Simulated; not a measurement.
**Ti3AlC (Pm-3m): phonons and vibrational spectra**

Wanted: phonon frequencies of Ti3AlC (Pm-3m) and what follows from them.

Calculated with an electronic-structure code; DFT PBEsol, scalar-relativistic, plane waves, PAW; PAW set soft_1.

### 1. The starting structure

It takes space group Pm-3m (No. 221, cubic). Conventional cell: a = 4.170 Å, b = 4.170 Å, c = 4.170 Å, α = 90.00°, β = 90.00°, γ = 90.00°. Ti has 2 C at 2.08 Å and 4 Al at 2.95 Å and 8 Ti at 2.95 Å nearest. Nearest to Al lie 12 Ti at 2.95 Å. C has 6 Ti at 2.08 Å nearest. Farther neighbours are not listed.

### 2. Relaxation

Harmonic phonons are second derivatives at a point where the forces vanish, and they are wanted at zero stress, so atoms and cell are relaxed first.

Input file input.yaml:

```yaml
crystal:
  lattice:
    - [4.16993733, 0.0, 0.0]
    - [0.0, 4.16993733, 0.0]
    - [0.0, 0.0, 4.16993733]
  atoms:
    - { symbol: Ti, position: [0.5, 0.5, 0.0] }
    - { symbol: Ti, position: [0.5, 0.0, 0.5] }
    - { symbol: Ti, position: [0.0, 0.5, 0.5] }
    - { symbol: Al, position: [0.0, 0.0, 0.0] }
    - { symbol: C, position: [0.5, 0.5, 0.5] }
kpoints:
  mp_grid: { grid: [8, 8, 8] }
hamiltonian:
  xc: pbesol
  pseudopotentials: { kind: paw, paw: { folder: soft_1 }, xc_functional: pbe }
scf:
  occupations: { method: gaussian, width: 0.1 }
output:
  forces: true
  stress: true
  eigenvalues: true
relax:
  adjacent_minimum: "off"
  f_tol: 0.005
  max_steps: 80
  cell: { stress_tol: 0.05 }
```

Run with:

```
$ dft run input.yaml --threads 4 --pin off --max-ram 10240MiB --backend cpu --events-out ev --progress --plain --runs-dir out
```

Numbers of over 12 decimals in the logs are rounded to 6 here.

What it wrote:

```text
Engine: dft, aarch64-unknown-linux-gnu
Pseudopotentials: kind: paw
Pseudopotential: Ti, paw, valence charge 12, recommended cutoff 420 eV (normal), soft_1/Ti.paw
Pseudopotential: Al, paw, valence charge 3, recommended cutoff 420 eV (normal), soft_1/Al.paw
Pseudopotential: C, paw, valence charge 4, recommended cutoff 420 eV (normal), soft_1/C.paw
Functional definition: PBEsol
  exchange = pbesol_x
  correlation = pbesol_c
Crystal: 5 atoms, lattice volume = 72.508 Å³
Basis set: ecut = 420 eV, 1365 PW (Γ), exchange–correlation on 60×60×60 points (8 copies of the dense FFT grid, shifted against one another)
Bands: 27, of which v1, the nominal top of the filled ones, is band 22 counted from 1 (21 counted from 0)
Symmetry: 48 space group operations
Space group: Pm-3m (ITA 221), of the structure as read, at distance tolerance 4.2e-5 Å
k-points: 35 of 512
Non-local potential: Ti, projectors of the file, l = 0: 3, l = 1: 2, l = 2: 3, l = 3: 1
Non-local potential: Al, projectors of the file, l = 0: 2, l = 1: 2, l = 2: 1
Non-local potential: C, projectors of the file, l = 0: 2, l = 1: 2, l = 2: 1
PAW form: soft (Blöchl's): semilocal exchange-correlation on the pseudo side does not see the compensation charge
PAW frozen core: Ti, regenerated for the run's functional, and the local potential with it (the file was generated under x = pbe(κ = 0.804, μ = 0.219515), c = pbe(β = 0.066725))
PAW frozen core: Al, regenerated for the run's functional, and the local potential with it (the file was generated under x = pbe(κ = 0.804, μ = 0.219515), c = pbe(β = 0.066725))
PAW frozen core: C, regenerated for the run's functional, and the local potential with it (the file was generated under x = pbe(κ = 0.804, μ = 0.219515), c = pbe(β = 0.066725))
PAW one-centre angular grid: Ti, 590 points (default); XC on 64 Gauss nodes
PAW one-centre angular grid: Al, 110 points (default); XC on 64 Gauss nodes
PAW one-centre angular grid: C, 110 points (default); XC on 64 Gauss nodes
Initial density: superposition of atomic densities (chi_scale 0.1, normalization cell, long waves kept (reshape's long-wave potential 0.00 eV rms))
Initial wavefunctions: pseudopotential atomic-orbital guess
Functional: x = pbesol(κ = 0.804, μ = 0.123457), c = pbesol(β = 0.046)
SCF iter   1: F=—  HF=-8198.248512 eV  |F-HF|=—  |Δ(HF+E_count)|=         —  Δρ=8.40e-2  dr2=8.37e0  ethr=3.10e-3  ⟨swp⟩=4.8  Hψ=3409  notcnv=0
preconditioner: auto → Kerker (q_TF=auto, 2.501 Å⁻¹)  [metal: Δε(μ)=0.036 eV  Ē_g=5.563 eV  σ=0.100 eV  W_gap=0.20  n_scr=18 (ndim 8)  ℏωp=19.0 eV  f_vac=0.000  D(μ)=3.14/eV (n_scr^D=26)]
SCF iter   2: F=—  HF=-8196.479676 eV  |F-HF|=—  |Δ(HF+E_count)|=    1.77e0  Δρ=2.68e-2  dr2=1.15e0  ethr=3.10e-3  ⟨swp⟩=3.7  Hψ=2168  notcnv=0  defer=19
SCF iter   3: F=—  HF=-8196.193078 eV  |F-HF|=—  |Δ(HF+E_count)|=   2.87e-1  Δρ=1.15e-2  dr2=1.60e-1  ethr=2.68e-3  ⟨swp⟩=2.0  Hψ=1553  notcnv=0  defer=20
SCF iter   4: F=—  HF=-8196.137857 eV  |F-HF|=—  |Δ(HF+E_count)|=   5.52e-2  Δρ=1.95e-3  dr2=6.36e-3  ethr=3.72e-4  ⟨swp⟩=2.1  Hψ=1426  notcnv=0  defer=20
SCF iter   5: F=—  HF=-8196.135720 eV  |F-HF|=—  |Δ(HF+E_count)|=   2.14e-3  Δρ=4.76e-4  dr2=1.05e-4  ethr=1.48e-5  ⟨swp⟩=2.0  Hψ=1283  notcnv=0  defer=20
SCF iter   6: F=—  HF=-8196.135700 eV  |F-HF|=—  |Δ(HF+E_count)|=   2.00e-5  Δρ=8.58e-5  dr2=5.39e-6  ethr=2.45e-7  ⟨swp⟩=2.1  Hψ=1294  notcnv=0  defer=19
SCF iter   7: F=—  HF=-8196.135591 eV  |F-HF|=—  |Δ(HF+E_count)|=   1.08e-4  Δρ=1.65e-5  dr2=1.47e-7  ethr=1.25e-8  ⟨swp⟩=2.0  Hψ=1088  notcnv=0  defer=19
SCF iter   8: F=-8196.135591 eV  HF=-8196.135591 eV  |F-HF|=3.03e-9  |Δ(HF+E_count)|=   2.14e-8  Δρ=3.87e-6  dr2=7.60e-9  ethr=2.33e-10  ⟨swp⟩=7.3  Hψ=3559  notcnv=0
SCF 1 converged in 8 iterations: F = -8196.135591 eV  dr2 = 7.60e-9
  greatest PAW one-centre occupation: 0.998 electrons in one spin orbital (limit 2), on the Ti atom at site 2 (counted from 0), in its partial waves of l = 0
relax step   1: F+E_penalty+E_count = -8196.13559135 eV  Δ(F+E_penalty+E_count) = +0.000e0 eV  max|allowed force component| = 4.239e-29 eV/Å  Δτ_max = 0.0000 Å  P = -3.351 GPa  Ω = 72.508 Å³  (8 SCF iters, dr2 threshold 1.00e-7 eV, accepted)
Crystal: 5 atoms, lattice volume = 70.715 Å³
Basis set: ecut = 420 eV, 1357 PW (Γ), exchange–correlation on 60×60×60 points (8 copies of the dense FFT grid, shifted against one another)
Initial density: handed on by an earlier stage of this run
Initial wavefunctions: those handed on with the density
iter 1 solved again at ethr=4.90e-5 eV; its pass at ethr=3.10e-3 eV (dr2=2.11e-2 eV) is discarded
SCF iter   1: F=—  HF=-8196.157129 eV  |F-HF|=—  |Δ(HF+E_count)|=         —  Δρ=4.21e-3  dr2=2.16e-2  ethr=4.90e-5  ⟨swp⟩=1.0  Hψ=5220  notcnv=0
preconditioner: auto → Kerker (q_TF=auto, 2.511 Å⁻¹)  [metal: Δε(μ)=0.014 eV  Ē_g=4.790 eV  σ=0.100 eV  W_gap=0.08  n_scr=18 (ndim 8)  ℏωp=19.2 eV  f_vac=0.000  D(μ)=3.01/eV (n_scr^D=26)]
SCF iter   2: F=—  HF=-8196.152952 eV  |F-HF|=—  |Δ(HF+E_count)|=   4.18e-3  Δρ=1.24e-3  dr2=2.53e-3  ethr=4.90e-5  ⟨swp⟩=2.0  Hψ=1164  notcnv=0
SCF iter   3: F=—  HF=-8196.152487 eV  |F-HF|=—  |Δ(HF+E_count)|=   4.66e-4  Δρ=4.15e-4  dr2=2.83e-4  ethr=5.89e-6  ⟨swp⟩=2.0  Hψ=1169  notcnv=0
SCF iter   4: F=—  HF=-8196.152318 eV  |F-HF|=—  |Δ(HF+E_count)|=   1.69e-4  Δρ=1.30e-4  dr2=2.25e-5  ethr=6.59e-7  ⟨swp⟩=2.0  Hψ=1206  notcnv=0
SCF iter   5: F=—  HF=-8196.152310 eV  |F-HF|=—  |Δ(HF+E_count)|=   7.78e-6  Δρ=3.71e-5  dr2=8.30e-7  ethr=5.24e-8  ⟨swp⟩=2.0  Hψ=1249  notcnv=0
SCF iter   6: F=-8196.152310 eV  HF=-8196.152310 eV  |F-HF|=7.42e-9  |Δ(HF+E_count)|=   1.61e-7  Δρ=4.54e-6  dr2=1.59e-8  ethr=1.16e-9  ⟨swp⟩=5.7  Hψ=3717  notcnv=0
SCF 2 converged in 6 iterations: F = -8196.152310 eV  dr2 = 1.59e-8
relax step   2: F+E_penalty+E_count = -8196.15231009 eV  Δ(F+E_penalty+E_count) = -1.672e-2 eV  max|allowed force component| = 7.994e-30 eV/Å  Δτ_max = 0.0000 Å  P = +0.603 GPa  Ω = 70.715 Å³  energy of the carried Pulay correction = +8.715e-4 eV  (6 SCF iters, dr2 threshold 5.00e-7 eV, accepted)
Crystal: 5 atoms, lattice volume = 70.983 Å³
iter 1 solved again at ethr=1.19e-6 eV; its pass at ethr=3.10e-3 eV (dr2=5.10e-4 eV) is discarded
SCF iter   1: F=—  HF=-8196.152880 eV  |F-HF|=—  |Δ(HF+E_count)|=         —  Δρ=6.41e-4  dr2=5.06e-4  ethr=1.19e-6  ⟨swp⟩=1.5  Hψ=4498  notcnv=0
preconditioner: auto → Kerker (q_TF=auto, 2.510 Å⁻¹)  [metal: Δε(μ)=0.013 eV  Ē_g=4.738 eV  σ=0.100 eV  W_gap=0.07  n_scr=18 (ndim 8)  ℏωp=19.2 eV  f_vac=0.000  D(μ)=3.01/eV (n_scr^D=26)]
SCF iter   2: F=—  HF=-8196.152784 eV  |F-HF|=—  |Δ(HF+E_count)|=   9.59e-5  Δρ=1.93e-4  dr2=6.20e-5  ethr=1.18e-6  ⟨swp⟩=2.0  Hψ=1162  notcnv=0
SCF iter   3: F=—  HF=-8196.152667 eV  |F-HF|=—  |Δ(HF+E_count)|=   1.17e-4  Δρ=6.25e-5  dr2=6.42e-6  ethr=1.44e-7  ⟨swp⟩=2.0  Hψ=1168  notcnv=0
SCF iter   4: F=—  HF=-8196.152665 eV  |F-HF|=—  |Δ(HF+E_count)|=   1.68e-6  Δρ=1.99e-5  dr2=5.39e-7  ethr=1.49e-8  ⟨swp⟩=2.0  Hψ=1200  notcnv=0
iter 5 did not close the SCF: its close was put off for the readings that it lacked (scf_convergence_deferred on its scf_iter line)
SCF iter   5: F=-8196.152665 eV  HF=-8196.152665 eV  |F-HF|=1.29e-8  |Δ(HF+E_count)|=   1.85e-7  Δρ=5.85e-6  dr2=2.04e-8  ethr=1.25e-9  ⟨swp⟩=2.0  Hψ=1247  notcnv=0
SCF iter   6: F=-8196.152665 eV  HF=-8196.152665 eV  |F-HF|=2.44e-10  |Δ(HF+E_count)|=   3.95e-9  Δρ=7.69e-7  dr2=4.58e-10  ethr=4.74e-11  ⟨swp⟩=1.0  Hψ=2845  notcnv=0
SCF 3 converged in 6 iterations: F = -8196.152665 eV  dr2 = 4.58e-10
relax step   3: F+E_penalty+E_count = -8196.15266472 eV  Δ(F+E_penalty+E_count) = -3.546e-4 eV  max|allowed force component| = 1.060e-29 eV/Å  Δτ_max = 0.0000 Å  P = -0.020 GPa  Ω = 70.983 Å³  energy of the carried Pulay correction = +7.399e-4 eV  (6 SCF iters, dr2 threshold 5.00e-7 eV, accepted)
Initial wavefunctions: pseudopotential atomic-orbital guess (no wavefunctions were taken with the density)
iter 1 solved again at ethr=4.04e-8 eV; its pass at ethr=3.10e-3 eV (dr2=1.74e-5 eV) is discarded
SCF iter   1: F=—  HF=-8196.152048 eV  |F-HF|=—  |Δ(HF+E_count)|=         —  Δρ=3.25e-5  dr2=9.12e-8  ethr=4.04e-8  ⟨swp⟩=3.1  Hψ=5955  notcnv=0
preconditioner: auto → Kerker (q_TF=auto, 2.510 Å⁻¹)  [metal: Δε(μ)=0.013 eV  Ē_g=4.743 eV  σ=0.100 eV  W_gap=0.07  n_scr=18 (ndim 8)  ℏωp=19.2 eV  f_vac=0.000  D(μ)=3.01/eV (n_scr^D=26)]
SCF iter   2: F=—  HF=-8196.151952 eV  |F-HF|=—  |Δ(HF+E_count)|=   9.63e-5  Δρ=1.86e-5  dr2=4.31e-8  ethr=2.12e-10  ⟨swp⟩=2.0  Hψ=1701  notcnv=0
SCF iter   3: F=—  HF=-8196.151952 eV  |F-HF|=—  |Δ(HF+E_count)|=   5.27e-8  Δρ=2.39e-6  dr2=6.84e-10  ethr=1.00e-10  ⟨swp⟩=2.0  Hψ=1266  notcnv=0
SCF iter   4: F=—  HF=-8196.151952 eV  |F-HF|=—  |Δ(HF+E_count)|=  2.46e-10  Δρ=3.48e-7  dr2=3.52e-11  ethr=1.59e-12  ⟨swp⟩=2.0  Hψ=1638  notcnv=0
iter 5 did not close the SCF: its close was put off for the readings that it lacked (scf_convergence_deferred on its scf_iter line)
SCF iter   5: F=-8196.151952 eV  HF=-8196.151952 eV  |F-HF|=3.64e-12  |Δ(HF+E_count)|=  6.00e-11  Δρ=9.71e-8  dr2=6.56e-12  ethr=1.00e-12  ⟨swp⟩=1.0  Hψ=945  notcnv=0
SCF iter   6: F=-8196.151952 eV  HF=-8196.151952 eV  |F-HF|=0.00e0  |Δ(HF+E_count)|=    0.00e0  Δρ=2.97e-8  dr2=5.07e-13  ethr=1.00e-12  ⟨swp⟩=2.0  Hψ=2350  notcnv=0
SCF 4 converged in 6 iterations: F = -8196.151952 eV  dr2 = 5.07e-13
  greatest PAW one-centre occupation: 0.998 electrons in one spin orbital (limit 2), on the Ti atom at site 1 (counted from 0), in its partial waves of l = 0
relax step   4: F+E_penalty+E_count = -8196.15195198 eV  Δ(F+E_penalty+E_count) = +7.127e-4 eV  max|allowed force component| = 4.477e-30 eV/Å  Δτ_max = 0.0000 Å  P = -0.028 GPa  Ω = 70.983 Å³  stress off target by 2.76e-2 GPa  SCF on the basis re-selected at this cell (its energy is not comparable with the rows above)  (6 SCF iters)
basis re-selected at this cell: Δ(F+E_penalty+E_count) = +7.127e-4 eV, ΔP = -0.008 GPa vs the last step (what re-selecting the basis moved, of the pressure what is left beyond the Pulay correction that the steps carried, after the strain that the cell walked since its last selection, with what the two solves' SCF thresholds leave and, on support functions, any second-order correction that the steps lacked; it is no m [...]
SCF converged after 6 iterations
Free energy (F): -8196.151952 eV
Harris-Foulkes:  -8196.151952 eV  (|F-HF|=0.00e0)
Internal energy: -8196.136902 eV  (E = F + TS)
E sigma→0 (E₀):  -8196.144427 eV
Entropy (-TS):   -0.015050 eV (-3.010 meV/atom)
Fermi energy:    12.511113 eV
--- Per-component energies (eV) ---
  E_band       = -464.346851
  E_kinetic    = 952.900454
  E_local      = -3224.571438  (includes V_loc(G=0)·N_el)
  E_nonlocal   = 219.892627
  E_hartree    = 1321.182895
  E_xc         = -431.903121
  E_vxc        = -524.859748  (∫ρ·V_xc dr)
  E_paw        = -3603.896681  (= ΣΔE_a)
  E_vpaw       = -530.074264  (= ΣTr[D̂ρ^β])
  E_aug_tail   = -0.000247  (compensation charges beyond the density's cutoff)
  E_ewald      = -3430.199785
  E_core_change = 0.458393  (= ΣΔE_core)
  E_smearing   = -0.015050  (= −TS)
  E_closure    = 0.000000  (closes the sum)
  Σ components = -8196.151952   (vs F -8196.151952, Δ=0.00e0)
--- Forces (eV/Å), atoms counted from 1 ---
  atom   1  Ti     0.00000000     0.00000000    -0.00000000
  atom   2  Ti     0.00000000     0.00000000    -0.00000000
  atom   3  Ti     0.00000000     0.00000000    -0.00000000
  atom   4  Al     0.00000000    -0.00000000     0.00000000
  atom   5  C      0.00000000    -0.00000000    -0.00000000
  max |Σ_I F_I| component: 1.66e-29 eV/Å
--- Stress (GPa, compression-positive) ---
       -0.027580       0.000000      -0.000000
        0.000000      -0.027580       0.000000
       -0.000000       0.000000      -0.027580
  P = ⅓ Tr σ = -0.0276 GPa (-0.276 kbar)
--- Band table (eV; the first three rows and the last of 35) ---
  k-point 0: bands = [... 18 lower, 10.6707, 10.9449, 10.9449, 10.9449, 13.9388, 13.9388, 13.9388, 14.7087, ... 1 higher]
  k-point 1: bands = [... 18 lower, 10.8761, 11.0011, 11.0329, 11.0329, 13.8474, 13.8561, 13.8621, 13.8621, ... 1 higher]
  k-point 2: bands = [... 18 lower, 11.0533, 11.0533, 11.1523, 11.1808, 13.2829, 13.6123, 13.8717, 13.8717, ... 1 higher]
  k-point 34: bands = [... 18 lower, 11.0107, 11.0107, 12.5871, 12.5871, 12.5871, 12.9814, 12.9814, 12.9814, ... 1 higher]
--- Relaxed structure (3 steps of the walk, 3 accepted, 1 SCFs on fresh bases) ---
  F+E_penalty+E_count = -8196.15195198 eV   max|allowed force component| = 4.477e-30 eV/Å   (the final SCF, on the basis selected at the relaxed cell)
  cell:  # Å, volume = 70.9827 Å³
    - [4.140482, 0, 0.0]
    - [0, 4.140482, 0]
    - [0.0, 0, 4.140482]
  atoms:
    - { symbol: Ti, position: [0.5, 0.5, 0] }
    - { symbol: Ti, position: [0.5, 0, 0.5] }
    - { symbol: Ti, position: [0, 0.5, 0.5] }
    - { symbol: Al, position: [0, 0, 0] }
    - { symbol: C, position: [0.5, 0.5, 0.5] }
```

The job ended after 4.3 s (4 threads of Arm Neoverse V2, shared host; peak memory 0.41 GiB).

Relaxation path:

| step | energy less that of the first step (eV) | largest force component (eV/Å) | pressure (GPa) | volume (Å³) |
| --- | --- | --- | --- | --- |
| 1 | 0.0000 | 0.0000 | -3.35 | 72.51 |
| 2 | -0.0167 | 0.0000 | 0.60 | 70.71 |
| 3 | -0.0171 | 0.0000 | -0.02 | 70.98 |
| 4* | -0.0164 | 0.0000 | -0.03 | 70.98 |

Relaxation steps marked * repeat the geometry before them on a plane-wave basis chosen anew for their cell, so energy and pressure can jump there.

Forces are held to the 48 operations that the run works with; a distortion that breaks them can't arise in this run.

| conventional cell, symmetrised | before | after | change |
| --- | --- | --- | --- |
| a (Å) | 4.170 | 4.140 | -0.7 % |
| b (Å) | 4.170 | 4.140 | -0.7 % |
| c (Å) | 4.170 | 4.140 | -0.7 % |
| volume (Å³/atom) | 14.50 | 14.20 | -2.1 % |

Final coordinates:

```xyz
5
Lattice="4.1405 0.0000 0.0000 0.0000 4.1405 0.0000 0.0000 0.0000 4.1405" Properties=species:S:1:pos:R:3 pbc="T T T"
Ti    2.0702    2.0702    0.0000
Ti    2.0702    0.0000    2.0702
Ti    0.0000    2.0702    2.0702
Al    0.0000    0.0000    0.0000
C     2.0702    2.0702    2.0702
```

Numbers from this step:

```
pressure          : -0.02758 GPa
volume per atom   : 14.20 Å³
gap on the k-mesh : 0 eV
```

In this step the volume went from 14.50 to 14.20 Å³/atom.

### 3. Tight relaxation

Phonons need a cell at rest on their own settings, so the relaxation is repeated with tight tolerances on forces and stress on the k mesh and occupations of the first response run.

input.yaml, the sections that differ from step 2:

```yaml
crystal:
  lattice:
    - [4.1404821988, 0.0, 0.0]
    - [0.0, 4.1404821988, 0.0]
    - [0.0, 0.0, 4.1404821988]
  atoms:
    - { symbol: Ti, position: [0.5, 0.5, 0.0] }
    - { symbol: Ti, position: [0.5, 0.0, 0.5] }
    - { symbol: Ti, position: [0.0, 0.5, 0.5] }
    - { symbol: Al, position: [0.0, 0.0, 0.0] }
    - { symbol: C, position: [0.5, 0.5, 0.5] }
scf:
  occupations: { method: methfessel_paxton, width: 0.2 }
relax:
  adjacent_minimum: "off"
  f_tol: 0.001
  max_steps: 60
  cell: { stress_tol: 0.01 }
# kpoints, hamiltonian, output: as in step 2
```

What it wrote:

```text
[...]
Crystal: 5 atoms, lattice volume = 70.983 Å³
Basis set: ecut = 420 eV, 1357 PW (Γ), exchange–correlation on 60×60×60 points (8 copies of the dense FFT grid, shifted against one another)
Bands: 27, of which v1, the nominal top of the filled ones, is band 22 counted from 1 (21 counted from 0)
Symmetry: 48 space group operations
[...]
k-points: 35 of 512
[...]
--- Relaxed structure (2 steps of the walk, 2 accepted, 1 SCFs on fresh bases) ---
[...]
cell:  # Å, volume = 70.9537 Å³
    - [4.139918, 0, 0]
    - [0, 4.139918, 0.0]
    - [0, 0.0, 4.139918]
  atoms:
    - { symbol: Ti, position: [0.5, 0.5, 0] }
    - { symbol: Ti, position: [0.5, 0, 0.5] }
    - { symbol: Ti, position: [0, 0.5, 0.5] }
    - { symbol: Al, position: [0, 0, 0] }
    - { symbol: C, position: [0.5, 0.5, 0.5] }
[key lines of the parts left out:]
SCF converged after 7 iterations
Free energy (F): -8196.144690 eV
Fermi energy:    12.518826 eV
P = ⅓ Tr σ = 0.0082 GPa (0.082 kbar)
```

Wall time 3.1 s (4 threads); peak memory 0.41 GiB.

Little changed from the start: no atom moved by 0.005 Å and no cell edge by 0.1 %.

Numbers from this step:

```
pressure        : 0.008188 GPa
volume per atom : 14.19 Å³
```

The forces vanish by symmetry and the pressure is 0.008 GPa, within the tolerances set. The cell now holds 14.19 Å³/atom.

(Continued in part 2 of 2.)

[Logs are printed without paths, hosts, clocks, repeated set-up lines and the standing remarks that a program may print on its own settings, such as how far it seeks lower states.]

[Hosts, paths, dates, database ids (printed as entryN), source tags and the programs' standing remarks are cut or masked in the printed files.]
